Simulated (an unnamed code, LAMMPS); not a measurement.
**Structural relaxation of aqueous Cd2+ and TFSI-, 2.0 mol of salt per kg of water, from a frame at 300 K (227 atoms)**

How does aqueous Cd2+ and TFSI-, 2.0 mol of salt per kg of water, from a frame at 300 K (227 atoms) relax, and what do bonds, charges and levels look like afterwards?

Calculated with the unnamed code; Kohn-Sham DFT, LDA, PAW (set soft_2), plane waves.

**1. Starting point**

The cell holds 227 atoms: 4 N, 8 S, 71 O, 8 C, 24 F, 110 H and 2 Cd. Cell: a = 13.633 Å, b = 13.633 Å, c = 13.633 Å, α = 90.0°, β = 90.0°, γ = 90.0°. 55 H2O, 2 Cd2+, 4 TFSI- placed at random, at 1.53 g/cm³; overlaps pushed apart, then 10 ps at 420 K with divalent ions of Li, Roberts, Chakravorty and Merz (J. Chem. Theory Comput. 9, 2733 (2013)); MMFF94 bonds, angles, torsions, charges and radii (Halgren, J. Comput. Chem. 17, 490 (1996)) in harmonic and 12-6 forms; SPC/E water (Berendsen, Grigera and Straatsma, J. Phys. Chem. 91, 6269 (1987)). Snapshot after 20 ps at 300 K and fixed volume.

Before any run, some limits are plain. The network of contacts between molecules at the start is that of the classical potential that made the cell. The functional has no dispersion term, which matters for the binding between molecules or layers, where LDA binds through overlap of densities alone. The density was typed from a rule of thumb and may lie off the real one at this temperature. Only the Γ point is sampled, in a cell whose shortest periodic width is 14 Å.

**2. How the cell was made**

A classical potential supplies the starting structure, since it reaches far longer times than DFT.

This step: classical MD, divalent ions of Li, Roberts, Chakravorty and Merz (J. Chem. Theory Comput. 9, 2733 (2013)); MMFF94 bonds, angles, torsions, charges and radii (Halgren, J. Comput. Chem. 17, 490 (1996)) in harmonic and 12-6 forms; SPC/E water (Berendsen, Grigera and Straatsma, J. Phys. Chem. 91, 6269 (1987)) (LAMMPS 22 Jul 2025 - Update 4).

The input, in.lmp:

```
# aqueous Cd2+ and TFSI-, 2.0 mol of salt per kg of water
units real
atom_style full
boundary p p p
bond_style harmonic
angle_style harmonic
dihedral_style opls
improper_style harmonic
special_bonds lj 0 0 0.5 coul 0 0 0.75
read_data data.lmp
neigh_modify delay 0 every 1 check yes one 4000
comm_modify cutoff 12.0
timestep 0.5
thermo_style custom step time temp pe press density
thermo_modify norm yes
# push overlapping molecules apart
pair_style soft 2.6
pair_coeff * * 0.0
variable a equal ramp(1,60)
fix ad all adapt 1 pair soft a * * v_a
velocity all create 420 755107 mom yes dist gaussian
fix lim all nve/limit 0.03
fix lan all langevin 420 420 50 755108 zero yes
thermo 1000
run 3000 post no
unfix ad
pair_style lj/cut/coul/long 9.0
pair_modify mix arithmetic tail yes
pair_coeff 1 1 0.0721 3.5530   # N
pair_coeff 2 2 0.2681 3.4180   # S
pair_coeff 3 3 0.0763 3.0960   # O
pair_coeff 4 4 0.0678 3.3680   # C
pair_coeff 5 5 0.0801 2.5590   # F
pair_coeff 6 6 0.1553 3.1660   # O
# [... 21 lines left out ...]
compute msd all msd com yes
thermo 5000
fix md all nvt temp 300 300 100
run 20000 post no
print "== T300: mean square displacement over the hold $(c_msd[4]:%.2f) A^2"
unfix md
uncompute msd
write_dump all custom T300.dump id type xs ys zs modify sort id
```

Launch:

```console
> lmp -in in.lmp -log none -nocite
```

Output:

```text
LAMMPS (22 Jul 2025 - Update 4)
Reading data file ...
  orthogonal box = (0 0 0) to (13.63309 13.63309 13.63309)
  227 atoms
  orthogonal box = (0 0 0) to (13.63309 13.63309 13.63309)
  166 bonds
  155 angles
  96 dihedrals
   Step          Time           Temp          PotEng         Press         Density
         0   0              420            0.46912946    -3814.7101      1.5309999
      1000   500            436.55161      1.096657       18784.362      1.5309999
      2000   1000           436.76006      0.91572699     20398.813      1.5309999
      3000   1500           432.57262      1.0258066      39281.993      1.5309999
[... 29 lines left out ...]
   Step          Time           Temp          PotEng         Press         Density
[... 4 lines left out ...]
   Step          Time           Temp          PotEng         Press         Density
[... 2 lines left out ...]
     25000   24000          289.24065     -4.3712541      1053.0409      1.5309999
     30000   29000          296.17439     -4.4170598     -5017.6708      1.5309999
     35000   34000          278.27669     -4.3203069     -3368.7003      1.5309999
     37000   36000          329.95        -4.3625606      364.01876      1.5309999
== T300: mean square displacement over the hold 11.85 A^2
```

The input also reads data.lmp (atoms, bonds and types; not printed here).

**3. Single point at the start**

The forces at the start show how far the geometry lies from a minimum of this functional.

The input, input.yaml:

```yaml
crystal:
  lattice:
    - [13.63309, 0.0, 0.0]
    - [0.0, 13.63309, 0.0]
    - [0.0, 0.0, 13.63309]
  atoms:
    - { symbol: "N", position: [0.61591, 0.95411, 0.75602] }
    - { symbol: S, position: [0.6008, 0.88664, 0.66603] }
    - { symbol: O, position: [0.60658, 0.93714, 0.57117] }
    - { symbol: O, position: [0.51767, 0.81637, 0.67034] }
    - { symbol: C, position: [0.71048, 0.81552, 0.68582] }
    - { symbol: F, position: [0.72947, 0.79564, 0.77988] }
    - { symbol: F, position: [0.79153, 0.8606, 0.64645] }
    - { symbol: F, position: [0.7077, 0.72239, 0.64731] }
    - { symbol: S, position: [0.53679, 0.03047, 0.76734] }
    - { symbol: O, position: [0.47716, 0.05296, 0.68094] }
    - { symbol: O, position: [0.56177, 0.11666, 0.82858] }
    - { symbol: C, position: [0.4544, 0.96566, 0.848] }
    - { symbol: F, position: [0.39718, 0.02212, 0.902] }
    - { symbol: F, position: [0.50789, 0.91257, 0.91484] }
    - { symbol: F, position: [0.40362, 0.89512, 0.8008] }
    - { symbol: "N", position: [0.08531, 0.72604, 0.29737] }
    - { symbol: S, position: [0.12724, 0.78276, 0.38625] }
    - { symbol: O, position: [0.10276, 0.8846, 0.39146] }
    - { symbol: O, position: [0.23208, 0.76609, 0.40329] }
    - { symbol: C, position: [0.06402, 0.72754, 0.49487] }
    - { symbol: F, position: [0.99816, 0.79447, 0.53068] }
    - { symbol: F, position: [0.13104, 0.70652, 0.57041] }
    - { symbol: F, position: [0.00644, 0.64741, 0.47691] }
    - { symbol: S, position: [0.97795, 0.75702, 0.26483] }
    - { symbol: O, position: [0.9191, 0.7832, 0.35083] }
    - { symbol: O, position: [0.92901, 0.69535, 0.19667] }
    - { symbol: C, position: [0.01583, 0.87228, 0.1991] }
    - { symbol: F, position: [0.11595, 0.8898, 0.20075] }
    - { symbol: F, position: [0.96916, 0.95547, 0.22925] }
    - { symbol: F, position: [0.9884, 0.86494, 0.10345] }
    - { symbol: "N", position: [0.07112, 0.64876, 0.9012] }
    - { symbol: S, position: [0.96828, 0.69593, 0.88154] }
    [... 189 atom lines left out ...]
    - { symbol: H, position: [0.5262, 0.69697, 0.97483] }
    - { symbol: O, position: [0.09384, 0.49466, 0.59364] }
    - { symbol: H, position: [0.12867, 0.50584, 0.53005] }
    - { symbol: H, position: [0.1048, 0.5521, 0.63793] }
    - { symbol: Cd, position: [0.9084, 0.38166, 0.14036] }
    - { symbol: Cd, position: [0.40691, 0.72341, 0.62666] }
kpoints:
  mp_grid: { grid: [1, 1, 1] }
hamiltonian:
  xc: lda
scf:
  occupations: { method: fixed }
output:
  forces: true
  stress: true
  populations: true
  dos:
    method: { smearing: { sigma: 0.15 } }
    de: 0.1
    projected: { site_lists: { C: [C], Cd: [Cd], F: [F], H: [H], "N": ["N"] } }
  eigenvalues: true
```

Launch:

```console
> dft run input.yaml --threads 4 --pin off --max-ram 8192MiB --backend cpu --events-out ev --progress --plain --runs-dir out
```

Output:

```text
Engine: dft, x86_64-unknown-linux-gnu
Pseudopotentials: kind: paw
Pseudopotential: N, paw, valence charge 5, recommended cutoff 420 eV (normal), N.paw
Pseudopotential: S, paw, valence charge 6, recommended cutoff 420 eV (normal), S.paw
Pseudopotential: O, paw, valence charge 6, recommended cutoff 420 eV (normal), O.paw
Pseudopotential: C, paw, valence charge 4, recommended cutoff 420 eV (normal), C.paw
Pseudopotential: F, paw, valence charge 7, recommended cutoff 420 eV (normal), F.paw
Pseudopotential: H, paw, valence charge 1, recommended cutoff 420 eV (normal), H.paw
Pseudopotential: Cd, paw, valence charge 20, recommended cutoff 420 eV (normal), Cd.paw
[... 3 lines on functional and potentials left out ...]
Crystal: 227 atoms, lattice volume = 2533.862 Å³
Basis set: ecut = 420 eV, 49509 PW (Γ)
Bands: 649, of which v1, the nominal top of the filled ones, is band 422 counted from 1 (421 counted from 0)
Symmetry: 1 space group operations
Space group: P1 (ITA 1), of the structure as read, at distance tolerance 1.4e-4 Å
k-points: 1
[... 21 lines on functional and potentials left out ...]
Initial density: superposition of atomic densities (neutral atoms: chi_scale 0, normalization atom), corrected by the library's trained network
Initial wavefunctions: pseudopotential atomic-orbital guess
Functional: x = slater, c = lda
SCF iter   1: F=—  HF=-86802.449004 eV  |F-HF|=—  |Δ(HF+E_count)|=         —  Δρ=9.62e-3  dr2=2.06e0  ethr=1.77e-3  ⟨swp⟩=5.0  Hψ=2632  notcnv=0  defer=224
preconditioner: auto → Resta (q_TF=auto, 2.272 Å⁻¹)  ε∞=2.5  [insulator: Δε(μ)=4.129 eV  Ē_g=17.149 eV  n_scr=484 (ndim 8)  ℏωp=21.0 eV  f_vac=0.300  ε∞_Penn≈2.5]
SCF iter   2: F=—  HF=-86801.822319 eV  |F-HF|=—  |Δ(HF+E_count)|=   6.27e-1  Δρ=3.95e-3  dr2=4.11e-1  ethr=2.44e-4  ⟨swp⟩=2.0  Hψ=1127  notcnv=0  defer=224
SCF iter   3: F=—  HF=-86801.703356 eV  |F-HF|=—  |Δ(HF+E_count)|=   1.19e-1  Δρ=1.89e-3  dr2=1.22e-1  ethr=4.86e-5  ⟨swp⟩=3.0  Hψ=816  notcnv=0  defer=225
SCF iter   4: F=—  HF=-86801.663104 eV  |F-HF|=—  |Δ(HF+E_count)|=   4.03e-2  Δρ=6.36e-4  dr2=1.49e-2  ethr=1.44e-5  ⟨swp⟩=2.0  Hψ=1126  notcnv=0  defer=225
SCF iter   5: F=—  HF=-86801.659989 eV  |F-HF|=—  |Δ(HF+E_count)|=   3.12e-3  Δρ=3.61e-4  dr2=3.37e-3  ethr=1.77e-6  ⟨swp⟩=2.0  Hψ=819  notcnv=0  defer=225
SCF iter   6: F=—  HF=-86801.659529 eV  |F-HF|=—  |Δ(HF+E_count)|=   4.60e-4  Δρ=1.35e-4  dr2=4.71e-4  ethr=4.00e-7  ⟨swp⟩=2.0  Hψ=840  notcnv=0  defer=225
SCF iter   7: F=—  HF=-86801.659596 eV  |F-HF|=—  |Δ(HF+E_count)|=   6.70e-5  Δρ=5.78e-5  dr2=7.68e-5  ethr=5.59e-8  ⟨swp⟩=2.0  Hψ=815  notcnv=0  defer=222
SCF iter   8: F=—  HF=-86801.660384 eV  |F-HF|=—  |Δ(HF+E_count)|=   7.88e-4  Δρ=2.15e-5  dr2=1.13e-5  ethr=9.09e-9  ⟨swp⟩=2.0  Hψ=792  notcnv=0  defer=222
SCF iter   9: F=—  HF=-86801.660391 eV  |F-HF|=—  |Δ(HF+E_count)|=   7.53e-6  Δρ=8.09e-6  dr2=1.67e-6  ethr=1.34e-9  ⟨swp⟩=2.0  Hψ=815  notcnv=0  defer=222
SCF iter  10: F=—  HF=-86801.660393 eV  |F-HF|=—  |Δ(HF+E_count)|=   1.50e-6  Δρ=3.21e-6  dr2=2.83e-7  ethr=1.98e-10  ⟨swp⟩=2.0  Hψ=847  notcnv=0  defer=222
SCF iter  11: F=-86801.660393 eV  HF=-86801.660393 eV  |F-HF|=5.24e-8  |Δ(HF+E_count)|=   2.54e-7  Δρ=1.25e-6  dr2=4.21e-8  ethr=1.18e-11  ⟨swp⟩=16.0  Hψ=4372  notcnv=0
SCF 1 converged in 11 iterations: F = -86801.660393 eV  dr2 = 4.21e-8
  greatest PAW one-centre occupation: 1.000 electrons in one spin orbital (limit 2), on the Cd atom at site 225 (counted from 0), in its partial waves of l = 1
SCF converged after 11 iterations
Free energy (F): -86801.660393 eV
Harris-Foulkes:  -86801.660393 eV  (|F-HF|=5.24e-8)
Internal energy: -86801.660393 eV  (E = F + TS)
E sigma→0 (E₀):  -86801.660393 eV
Fermi energy:    -0.680566 eV
--- Per-component energies (eV) ---
  E_band       = -8999.405022
  E_kinetic    = 21903.475507
  E_local      = -96748.071060  (includes V_loc(G=0)·N_el)
  E_nonlocal   = 6270.100447
  E_hartree    = 38635.044173
  E_xc         = -9611.400744
  E_vxc        = -12080.831382  (∫ρ·V_xc dr)
  E_paw        = -28698.814264  (= ΣΔE_a)
  E_vpaw       = -5614.277891  (= ΣTr[D̂ρ^β])
  E_aug_tail   = 0.107428  (compensation charges beyond the density's cutoff)
  E_ewald      = -18565.282900
  E_core_change = 13.181021  (= ΣΔE_core)
  E_smearing   = -0.000000  (= −TS)
  E_closure    = -0.000000  (closes the sum)
  Σ components = -86801.660393   (vs F -86801.660393, Δ=0.00e0)
--- Forces (eV/Å), atoms counted from 1 ---
  atom   1  N      1.47565263    -0.01442290    -0.09814619
  atom   2  S     -1.95295919    -1.95830719    -2.91584414
  atom   3  O      0.56500324    -0.41798514     1.03290582
  atom   4  O      3.53024394     2.63374325     0.86229378
  atom   5  C      3.60101152    -3.14131164     0.20854539
  atom   6  F     -0.56778783     1.25713623    -0.34774328
  atom   7  F     -1.87436280    -0.20024210     0.49014264
  atom   8  F     -0.73536157     1.89317756    -0.48297026
  atom   9  S     -3.14920997     3.18573290     1.28836669
  atom  10  O      1.16995813     0.00389921     0.63549569
  atom  11  O      0.21148833    -1.23701228    -1.66526716
  atom  12  C     -0.66687459    -2.91202583     2.49507577
  atom  13  F     -0.09619794     0.19960620    -0.95990095
  atom  14  F      0.07606623     1.02218971    -0.79850522
[...]
atom 226  Cd    -0.78773221     0.23069510     0.06288906
  atom 227  Cd     0.06083892    -0.28439118    -1.58265309
  max |Σ_I F_I| component: 2.72e-4 eV/Å
--- Stress (GPa, compression-positive) ---
       -1.982540      -0.630294      -0.657738
       -0.630294      -2.380434      -0.099785
       -0.657738      -0.099785      -2.191024
  P = ⅓ Tr σ = -2.1847 GPa (-21.847 kbar)
--- Band table (eV) ---
  k-point 0: bands = ["-99.5071", "-98.5970", "-60.7687", "-60.7028", [... 633 levels ...], "11.0473", "11.0645", "11.0881", "11.1267", "11.1302", "11.1655", "11.2103", "11.2450", "11.2591", "11.2936", "11.3141", "11.3371"]
--- Löwdin populations: 227 sites ---
  site symbol       q [e]
     0      N      5.8089
     1      S      3.8344
     2      O      6.6971
[...]
226     Cd     18.4447
  spilling = 0.012568 (of n_electrons = 844.000000)
```

Wall time 42 s (4 threads of Intel Xeon Platinum 8488C (Sapphire Rapids), shared host); peak memory 4.2 GiB.

The run gave:

```yaml
free_energy: -86801.6604 eV
free_energy_per_atom: -382.3862 eV/atom
scf_cycles: 11
pressure: -2.185 GPa
r_m_s_force_component: 0.8493 eV/Å
longest_force: 4.783 eV/Å
fermi_energy: -0.6806 eV
spacing_of_highest_filled_and_lowest_empty_level: 3.667 eV
spilling_of_the_projection: 0.01257
```

The r.m.s. force component of 0.85 eV/Å and the pressure of -2.2 GPa set the starting point.

Neighbours are counted within 1.21 Å (H-O), 1.88 Å (O-S), 2.62 Å (O-Cd), 1.62 Å (F-C), 2.21 Å (C-S), 1.98 Å (S-N).

Length of the force by element and coordination:

| element | coordination | atoms | mean length of the force (eV/Å) | spread | least | most |
| --- | --- | --- | --- | --- | --- | --- |
| C | all | 8 | 3.51 | 0.788 | 2.06 | 4.78 |
| Cd | all | 2 | 1.22 | 0.393 | 0.823 | 1.61 |
| F | all | 24 | 1.80 | 0.572 | 0.670 | 2.91 |
| H | all | 110 | 0.827 | 0.318 | 0.124 | 1.60 |
| N | all | 4 | 1.15 | 0.542 | 0.223 | 1.57 |
| O | all | 71 | 1.04 | 0.728 | 0.175 | 4.49 |
| O | 1 | 15 | 1.51 | 0.503 | 0.858 | 2.66 |
| O | 2 | 45 | 0.715 | 0.636 | 0.175 | 4.49 |
| O | 3 | 11 | 1.69 | 0.502 | 0.773 | 2.62 |
| S | all | 8 | 3.31 | 0.802 | 1.97 | 4.66 |

(Part 1 of 3 ends here.)

[Logs are printed without paths, hosts, clocks, repeated set-up lines and the standing remarks that a program may print on its own settings, such as how far it seeks lower states.]

[Hosts, paths, dates, database ids (printed as entryN), source tags and the programs' standing remarks are cut or masked in the printed files.]

[The MMFF94 radii named for the starting cell were scaled by 0.96; in molecules described by MMFF94, hydrogen bound to N, O or S took a small fixed 12-6 site in their place.]
